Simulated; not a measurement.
**Tc of As (R-3m) from its phonons**

Wanted: λ, ω_log and Tc of As (R-3m). The cell shown first is a relaxed one, from steps not shown here.

Method: DFT PBEsol, scalar-relativistic, plane waves, PAW, in the first sound run; inputs show where later runs differ.

## (1) The cell after earlier relaxation steps

The structure is trigonal, space group R-3m (No. 166). The conventional cell has a = 3.784 Å, b = 3.784 Å, c = 10.096 Å, α = 90.00°, β = 90.00°, γ = 120.00°. Nearest to As lie 3 As at 2.53 Å.

## (2) Electron–phonon run: PBEsol at its own relaxed cell

The run that gives the couplings also evaluates McMillan's and Allen and Dynes's formulas and, where asked, the Eliashberg equations, over a range of μ*.

Contents of input.yaml:

```yaml
crystal:
  lattice:
    - [1.89198043, 1.0923354106, 3.3654610914]
    - [-1.89198043, 1.0923354106, 3.3654610914]
    - [0.0, -2.1846708211, 3.3654610914]
  atoms:
    - { symbol: As, position: [0.7699761711, 0.7699761711, 0.7699761711] }
    - { symbol: As, position: [0.2300238289, 0.2300238289, 0.2300238289] }
kpoints:
  mp_grid: { grid: [9, 9, 9] }
hamiltonian:
  xc: pbesol
scf:
  occupations: { method: methfessel_paxton, width: 0.2 }
output:
  eigenvalues: true
phonons:
  method: dfpt
  qmesh: [3, 3, 3]
  temperatures: { t_max: 1000, t_step: 50 }
  qpath:
    path:
      - [[0.0, 0.0, 0.0], [0.5, 0.5, 0.5], [0.76310189, 0.23689811, 0.5]]
      - [[0.5, -0.23689811, 0.23689811], [0.5, 0.0, 0.0], [0.0, 0.0, 0.0], [0.36844906, -0.36844906, 0.0]]
      - [[0.63155094, 0.0, 0.36844906], [0.5, 0.0, 0.5], [0.0, 0.0, 0.0]]
    npoints: 10
  electrical_resistivity:
    mesh: [12, 12, 12]
    temperatures: [20.0, 50.0, 80.0, 100.0, 150.0, 200.0, 273.0, 300.0, 400.0, 500.0, 600.0, 800.0]
  superconductivity: { mesh: [12, 12, 12], eliashberg_equations: false }
```

Command:

```console
$ dft run input.yaml --threads 4 --pin off --max-ram 10240MiB --backend cpu --events-out ev --progress --plain --runs-dir out
```

Numbers of over 12 decimals in the logs are rounded to 6 here.

The log of the run:

```text
Engine: dft, aarch64-unknown-linux-gnu
Pseudopotentials: kind: paw
Pseudopotential: As, paw, valence charge 15, recommended cutoff 420 eV (normal), As.paw
Functional definition: PBEsol
  exchange = pbesol_x
  correlation = pbesol_c
Crystal: 2 atoms, lattice volume = 41.732 Å³
Basis set: ecut = 420 eV, 821 PW (Γ), exchange–correlation on 54×54×54 points (8 copies of the dense FFT grid, shifted against one another)
Bands: 19, of which v1, the nominal top of the filled ones, is band 15 counted from 1 (14 counted from 0)
Symmetry: 12 space group operations
k-points: 85 of 729
Non-local potential: As, projectors of the file, l = 0: 2, l = 1: 2, l = 2: 3, l = 3: 1
PAW form: soft (Blöchl's): semilocal exchange-correlation on the pseudo side does not see the compensation charge
PAW frozen core: As, regenerated for the run's functional, and the local potential with it (the file was generated under x = pbe(κ = 0.804, μ = 0.219515), c = pbe(β = 0.066725))
PAW one-centre angular grid: As, 590 points (default); XC on 64 Gauss nodes
Initial density: superposition of atomic densities (neutral atoms: chi_scale 0, normalization atom), corrected by the library's trained network
Initial wavefunctions: pseudopotential atomic-orbital guess
Functional: x = pbesol(κ = 0.804, μ = 0.123457), c = pbesol(β = 0.046)
SCF iter   1: F=—  HF=-9626.055819 eV  |F-HF|=—  |Δ(HF+E_count)|=         —  Δρ=1.83e-3  dr2=1.13e-3  ethr=1.77e-3  ⟨swp⟩=5.0  Hψ=7164  notcnv=0
preconditioner: auto → Kerker (q_TF=auto, 2.582 Å⁻¹)  [metal: Δε(μ)=0.078 eV  Ē_g=10.299 eV  σ=0.200 eV  W_gap=0.32  n_scr=14 (ndim 8)  ℏωp=18.2 eV  f_vac=0.004  D(μ)=0.16/eV (n_scr^D=0)]
SCF iter   2: F=—  HF=-9626.055240 eV  |F-HF|=—  |Δ(HF+E_count)|=   5.79e-4  S|Δr|=    0.00e0  Δρ=1.10e-3  dr2=4.40e-4  ethr=3.77e-6  ⟨swp⟩=2.0  Hψ=3348  notcnv=0
SCF iter   3: F=—  HF=-9626.055292 eV  |F-HF|=—  |Δ(HF+E_count)|=   5.25e-5  S|Δr|=    0.00e0  Δρ=4.80e-4  dr2=1.14e-4  ethr=1.47e-6  ⟨swp⟩=2.0  Hψ=2023  notcnv=0
SCF iter   4: F=—  HF=-9626.055300 eV  |F-HF|=—  |Δ(HF+E_count)|=   7.93e-6  S|Δr|=    0.00e0  Δρ=1.05e-4  dr2=4.82e-6  ethr=3.80e-7  ⟨swp⟩=2.0  Hψ=1923  notcnv=0
SCF iter   5: F=—  HF=-9626.055301 eV  |F-HF|=—  |Δ(HF+E_count)|=   5.43e-7  S|Δr|=    0.00e0  Δρ=3.15e-5  dr2=3.53e-7  ethr=1.61e-8  ⟨swp⟩=2.0  Hψ=2891  notcnv=0
SCF iter   6: F=—  HF=-9626.055301 eV  |F-HF|=—  |Δ(HF+E_count)|=   3.23e-7  S|Δr|=    0.00e0  Δρ=9.35e-6  dr2=4.59e-8  ethr=1.18e-9  ⟨swp⟩=2.0  Hψ=2891  notcnv=0
SCF iter   7: F=—  HF=-9626.055301 eV  |F-HF|=—  |Δ(HF+E_count)|=  9.66e-10  S|Δr|=    0.00e0  Δρ=2.40e-6  dr2=4.68e-9  ethr=1.53e-10  ⟨swp⟩=2.0  Hψ=2833  notcnv=0
SCF iter   8: F=—  HF=-9626.055301 eV  |F-HF|=—  |Δ(HF+E_count)|=  1.87e-10  S|Δr|=    0.00e0  Δρ=6.72e-7  dr2=3.83e-10  ethr=1.56e-11  ⟨swp⟩=2.0  Hψ=1860  notcnv=0
SCF iter   9: F=—  HF=-9626.055301 eV  |F-HF|=—  |Δ(HF+E_count)|=  7.28e-12  S|Δr|=    0.00e0  Δρ=2.03e-7  dr2=2.04e-11  ethr=1.28e-12  ⟨swp⟩=2.0  Hψ=2029  notcnv=0
SCF iter  10: F=-9626.055301 eV  HF=-9626.055301 eV  |F-HF|=1.82e-12  |Δ(HF+E_count)|=  3.64e-12  S|Δr|=    0.00e0  Δρ=4.78e-8  dr2=1.17e-12  ethr=1.00e-12  ⟨swp⟩=5.0  Hψ=6034  notcnv=0
SCF 1 converged in 10 iterations: F = -9626.055301 eV  dr2 = 1.17e-12
  greatest PAW one-centre occupation: 0.999 electrons in one spin orbital (limit 2), on the As atom at site 1 (counted from 0), in its partial waves of l = 2
NSCF: frozen V_eff on 85 k-points
NSCF: frozen V_eff on 205 k-points
DFPT response loops at q = (0, 0, 0) (fractional): preconditioner auto → Kerker (q_TF=auto, 2.582 Å⁻¹) (partly filled bands, converged f_vac=0.001); β = 1.00, the filter's whole step (`scf.mixing.beta` (0.50) is not read by the response loops under this deck's `scf.mixing.preconditioner`; to damp them name `kerker` or `kerker_dos`, under which they read `scf.mixing.beta`, and type it under 1.00, their step now; both keys bind the ground state too); Broyden in place of MSR1
NSCF: frozen V_eff on 810 k-points
DFPT response loops at q = (0, 0, 0.333333) (fractional): mixed as the last ones told, above
NSCF: frozen V_eff on 1458 k-points
DFPT response loops at q = (0, 0.333333, 0.333333) (fractional): mixed as the last ones told, above
NSCF: frozen V_eff on 1458 k-points
DFPT response loops at q = (0, 0.333333, -0.333333) (fractional): mixed as the last ones told, above
NSCF: frozen V_eff on 810 k-points
DFPT response loops at q = (0.333333, 0.333333, 0.333333) (fractional): mixed as the last ones told, above
NSCF: frozen V_eff on 810 k-points
DFPT response loops at q = (0.333333, 0.333333, -0.333333) (fractional): mixed as the last ones told, above
SCF iter   1: F=—  HF=-9626.055819 eV  |F-HF|=—  |Δ(HF+E_count)|=         —  Δρ=1.83e-3  dr2=1.13e-3  ethr=1.77e-3  ⟨swp⟩=5.0  Hψ=7164  notcnv=0
SCF iter   2: F=—  HF=-9626.055240 eV  |F-HF|=—  |Δ(HF+E_count)|=   5.79e-4  S|Δr|=    0.00e0  Δρ=1.10e-3  dr2=4.40e-4  ethr=3.77e-6  ⟨swp⟩=2.0  Hψ=3348  notcnv=0
SCF iter   3: F=—  HF=-9626.055292 eV  |F-HF|=—  |Δ(HF+E_count)|=   5.25e-5  S|Δr|=    0.00e0  Δρ=4.80e-4  dr2=1.14e-4  ethr=1.47e-6  ⟨swp⟩=2.0  Hψ=2023  notcnv=0
SCF iter   4: F=—  HF=-9626.055300 eV  |F-HF|=—  |Δ(HF+E_count)|=   7.93e-6  S|Δr|=    0.00e0  Δρ=1.05e-4  dr2=4.82e-6  ethr=3.80e-7  ⟨swp⟩=2.0  Hψ=1923  notcnv=0
SCF iter   5: F=—  HF=-9626.055301 eV  |F-HF|=—  |Δ(HF+E_count)|=   5.43e-7  S|Δr|=    0.00e0  Δρ=3.15e-5  dr2=3.53e-7  ethr=1.61e-8  ⟨swp⟩=2.0  Hψ=2891  notcnv=0
SCF iter   6: F=—  HF=-9626.055301 eV  |F-HF|=—  |Δ(HF+E_count)|=   3.23e-7  S|Δr|=    0.00e0  Δρ=9.35e-6  dr2=4.59e-8  ethr=1.18e-9  ⟨swp⟩=2.0  Hψ=2891  notcnv=0
SCF iter   7: F=—  HF=-9626.055301 eV  |F-HF|=—  |Δ(HF+E_count)|=  9.66e-10  S|Δr|=    0.00e0  Δρ=2.40e-6  dr2=4.68e-9  ethr=1.53e-10  ⟨swp⟩=2.0  Hψ=2833  notcnv=0
SCF iter   8: F=—  HF=-9626.055301 eV  |F-HF|=—  |Δ(HF+E_count)|=  1.87e-10  S|Δr|=    0.00e0  Δρ=6.72e-7  dr2=3.83e-10  ethr=1.56e-11  ⟨swp⟩=2.0  Hψ=1860  notcnv=0
SCF iter   9: F=—  HF=-9626.055301 eV  |F-HF|=—  |Δ(HF+E_count)|=  7.28e-12  S|Δr|=    0.00e0  Δρ=2.03e-7  dr2=2.04e-11  ethr=1.28e-12  ⟨swp⟩=2.0  Hψ=2029  notcnv=0
SCF iter  10: F=-9626.055301 eV  HF=-9626.055301 eV  |F-HF|=1.82e-12  |Δ(HF+E_count)|=  3.64e-12  S|Δr|=    0.00e0  Δρ=4.79e-8  dr2=1.19e-12  ethr=1.00e-12  ⟨swp⟩=2.1  Hψ=3239  notcnv=0
SCF 2 converged in 10 iterations: F = -9626.055301 eV  dr2 = 1.19e-12
NSCF: frozen V_eff on 85 k-points
NSCF: frozen V_eff on 189 k-points
SCF converged after 10 iterations
[...]
q = [0.3333, 0.3333, -0.3333] (star 6, 3 solved perturbations on 405 of 729 k-point pairs; hermiticity 1.05e-8, symmetrization 4.37e-13): 83.61 89.68 109.03 182.61 196.00 228.41
  sum rule: each row above includes the acoustic sum rule's correction from the zone centre's row sums; it moved no ω² by more than (0.24 cm⁻¹)²
  mesh force constants: q→R imaginary residual 0.00e0; ASR residual 1.597e-5 → 0.000e0 eV/Å²; symmetrization residual 6.217e-15 eV/Å²
  interpolated dispersion: 73 rows × 6 modes
  density of states and harmonic sums: on the 21×21×21 q-mesh, interpolated from the force constants of a 3×3×3 supercell (no non-analytic term)
  largest difference from the sums on the solved wave vectors: F 3.34e-2 eV, S 4.30e-5 and C_V 1.01e-5 eV/K
  zero-point energy: 0.055022 eV/cell   skipped modes (ω ≤ 0): 3   left out of the sums: 5.40e-5 of the cell's modes: C_V's classical limit lies that fraction below 3 k_B per atom; for a crystal, a wire or a layer, F and S can be off by more, and a phonons.interpolated_qmesh denser along its periods is the remedy for the sampling
--- Electrical resistivity: potentials and phonons of a 3×3×3 supercell ---
  scattering by harmonic phonons alone, with no dipole-dipole term; scattering by other electrons, impurities, surfaces and spin disorder is left out, and so is spin–orbit coupling
  the resistivity is that of a variational response, whose dependence on the energy is improved iteratively
  at the Fermi level of each mesh (of a tensor a third of its trace):
           mesh   spin    states/(eV spin)  plasma energy (eV)         λ      λ_tr    ħω_log (meV)
       12×12×12                     0.0790              3.3467    0.1368    0.1424          12.392
          6×6×6                     0.0896              3.6006    0.1613    0.1723          13.658
          3×3×3                     0.1795              4.4543    0.3024    0.3549          15.215
  resistivity on the deck's mesh, µΩ·cm:
     T (K)       trace/3  mesh converged            xx            yy            zz    lowest order   relaxation time
     20.00     9.8727e-2              no     9.5302e-2     9.5303e-2     1.0558e-1       1.3710e-1         9.9523e-2
     50.00      1.0596e0              no     9.5512e-1     9.5512e-1      1.2685e0        1.2173e0          1.0617e0
     80.00      2.6374e0              no      2.3454e0      2.3454e0      3.2214e0        2.8643e0          2.6184e0
    100.00      3.8048e0              no      3.3753e0      3.3753e0      4.6637e0        4.0460e0          3.7558e0
    150.00      6.7208e0              no      5.9532e0      5.9532e0      8.2559e0        6.9894e0          6.5890e0
    200.00      9.5344e0              no      8.4462e0      8.4463e0      1.1711e1        9.8578e0          9.3276e0
    273.00      1.3527e1              no      1.1991e1      1.1991e1      1.6598e1        1.3969e1          1.3223e1
    300.00      1.4986e1              no      1.3289e1      1.3289e1      1.8381e1        1.5483e1          1.4650e1
    400.00      2.0375e1              no      1.8087e1      1.8087e1      2.4950e1        2.1144e1          1.9930e1
    500.00      2.5788e1              no      2.2914e1      2.2914e1      3.1535e1        2.7013e1          2.5253e1
    600.00      3.1276e1              no      2.7811e1      2.7811e1      3.8204e1        3.3296e1          3.0668e1
    800.00      4.2572e1              no      3.7883e1      3.7883e1      5.1950e1        4.7834e1          4.1870e1
  mean free path at 20 K (of a tensor a third of its trace): 6268 nm by what each carries, 5011 by the Fermi surface alone
  mean free path at 50 K (of a tensor a third of its trace): 527 nm by what each carries, 469 by the Fermi surface alone
  mean free path at 80 K (of a tensor a third of its trace): 207 nm by what each carries, 189 by the Fermi surface alone
  mean free path at 100 K (of a tensor a third of its trace): 141 nm by what each carries, 131 by the Fermi surface alone
  mean free path at 150 K (of a tensor a third of its trace): 78.6 nm by what each carries, 74.3 by the Fermi surface alone
  mean free path at 200 K (of a tensor a third of its trace): 55.0 nm by what each carries, 52.3 by the Fermi surface alone
  mean free path at 273 K (of a tensor a third of its trace): 38.6 nm by what each carries, 36.9 by the Fermi surface alone
  mean free path at 300 K (of a tensor a third of its trace): 34.7 nm by what each carries, 33.3 by the Fermi surface alone
  mean free path at 400 K (of a tensor a third of its trace): 25.4 nm by what each carries, 24.5 by the Fermi surface alone
  mean free path at 500 K (of a tensor a third of its trace): 19.9 nm by what each carries, 19.3 by the Fermi surface alone
  mean free path at 600 K (of a tensor a third of its trace): 16.3 nm by what each carries, 15.9 by the Fermi surface alone
  mean free path at 800 K (of a tensor a third of its trace): 11.7 nm by what each carries, 11.7 by the Fermi surface alone
  the resistivity times a path that all electrons share, by the Fermi surface of the deck's mesh alone (a third of the trace): 4.965e-15 Ω·m²
  not converged in the mesh (λ; λ_tr; the resistivity at 20 K by 65.63 %; the resistivity at 50 K by 43.96 %; the resistivity at 80 K by 40.76 %; the resistivity at 100 K by 39.71 %; the resistivity at 150 K by 38.50 %; the resistivity at 200 K by 38.07 %; the resistivity at 273 K by 37.86 %; the resistivity at 300 K by 37.82 %; the resistivity at 400 K by 37.72 %; the resistivity at 500 K by 37.54 %; the resistivity [...]
  vibrations of 27 cells: unjudged by the run; compare a larger repeat
  the changes of the potential over all sites missed a rigid shift's by 0.00 % (the site terms' by 0.02 %)
  between the force constants' wavevectors the phonons are obtained by Fourier interpolation alone: no band lies on both sides of the Fermi level on the points of kpoints.mp_grid
--- Superconductivity: potentials and phonons of a 3×3×3 supercell ---
  pairing by harmonic phonons, in the closed forms alone; spin fluctuations are left out, and so is spin–orbit coupling
           mesh         λ    ħω_log (meV)  μ* declared at (meV)
       12×12×12    0.1368          12.392               16.516
          6×6×6    0.1613          13.658               16.574
          3×3×3    0.3024          15.215               17.728
  λ by the species' shares of the modes' patterns: As 0.1368
  transition temperature on the deck's mesh (K), isotropic and anisotropic, restricted to the Fermi surface (FSR) and over the full bandwidth (FBW), and the last with the density of states resolved in a narrower window:
        μ*   McMillan   Allen–Dynes      iso. FSR      iso. FBW    aniso. FSR    aniso. FBW  narrow window
      0.08      0.000         0.000             -             -             -             -              -
      0.10      0.000         0.000             -             -             -             -              -
      0.12      0.000         0.000             -             -             -             -              -
      0.13          -             -             -             -             -             -              -
      0.14          -             -             -             -             -             -              -
      0.16          -             -             -             -             -             -              -
      0.20          -             -             -             -             -             -              -
  not judged without the Eliashberg equations: between neighbouring meshes, the two finest first, λ moves by 17.86 % and 87.51 %
  vibrations of 27 cells: unjudged by the run; compare a larger repeat
  the changes of the potential over all sites missed a rigid shift's by 0.00 % (the site terms' by 0.02 %)
  between the force constants' wavevectors the phonons are obtained by Fourier interpolation alone: no band lies on both sides of the Fermi level on the points of kpoints.mp_grid
[key lines of the parts left out:]
Free energy (F): -9626.055301 eV
Fermi energy:    11.050300 eV
```

Elapsed: 2.7 min, on 4 threads of Arm Neoverse V2, shared host; peak memory 1.6 GiB.

Reading the cycles: dr2 is the Hartree energy of the density residual (eV), the measure of convergence; HF is the Harris–Foulkes estimate of the energy, which meets the free energy F at convergence.

Numbers from this step:

```yaml
gap_by_band_count: 0.08355 eV
volume_per_atom: 20.87 Å³
metallic_on_mesh: no
gap_on_the_k_mesh: 0.08355 eV
direct_gap_on_mesh: 0.5989 eV
vbm_k: 0.2222, 0.2222, 0.3333
cbm_k: 0, 0, 0.4444
zero_point_energy: 0.05502 eV/cell
share_of_imaginary_modes_in_the_plain_interpolation_between_solved_wavevectors: 0
highest_frequency_solved_or_plainly_interpolated: 254.4 cm⁻¹
debye_temperature_second_moment: 296 K
resistivity_at_300_k: 14.99 μΩ cm, mean of the axes
coupling_constant_lambda: 0.1368
density_of_states_at_the_fermi_level: 0.079 states/eV a spin and cell
log_mean_phonon_energy_omega_log: 12.39 meV
transport_coupling_constant_lambda_tr: 0.1468, 0.1468, 0.1337 (xx, yy, zz)
```

An empty cell: under 1 mK by a formula, or no transition down to the floor of the Eliashberg search. Transition temperatures:

| μ* | McMillan Tc (K) | Allen–Dynes Tc (K) |
| --- | --- | --- |
| 0.08 | - | - |
| 0.1 | - | - |
| 0.12 | - | - |
| 0.13 | - | - |
| 0.14 | - | - |
| 0.16 | - | - |
| 0.2 | - | - |

[end of part 1 of 3]

[Logs are printed without paths, hosts, clocks, repeated set-up lines and the standing remarks that a program may print on its own settings, such as how far it seeks lower states.]

[Hosts, paths, dates, database ids (printed as entryN), source tags and the programs' standing remarks are cut or masked in the printed files.]
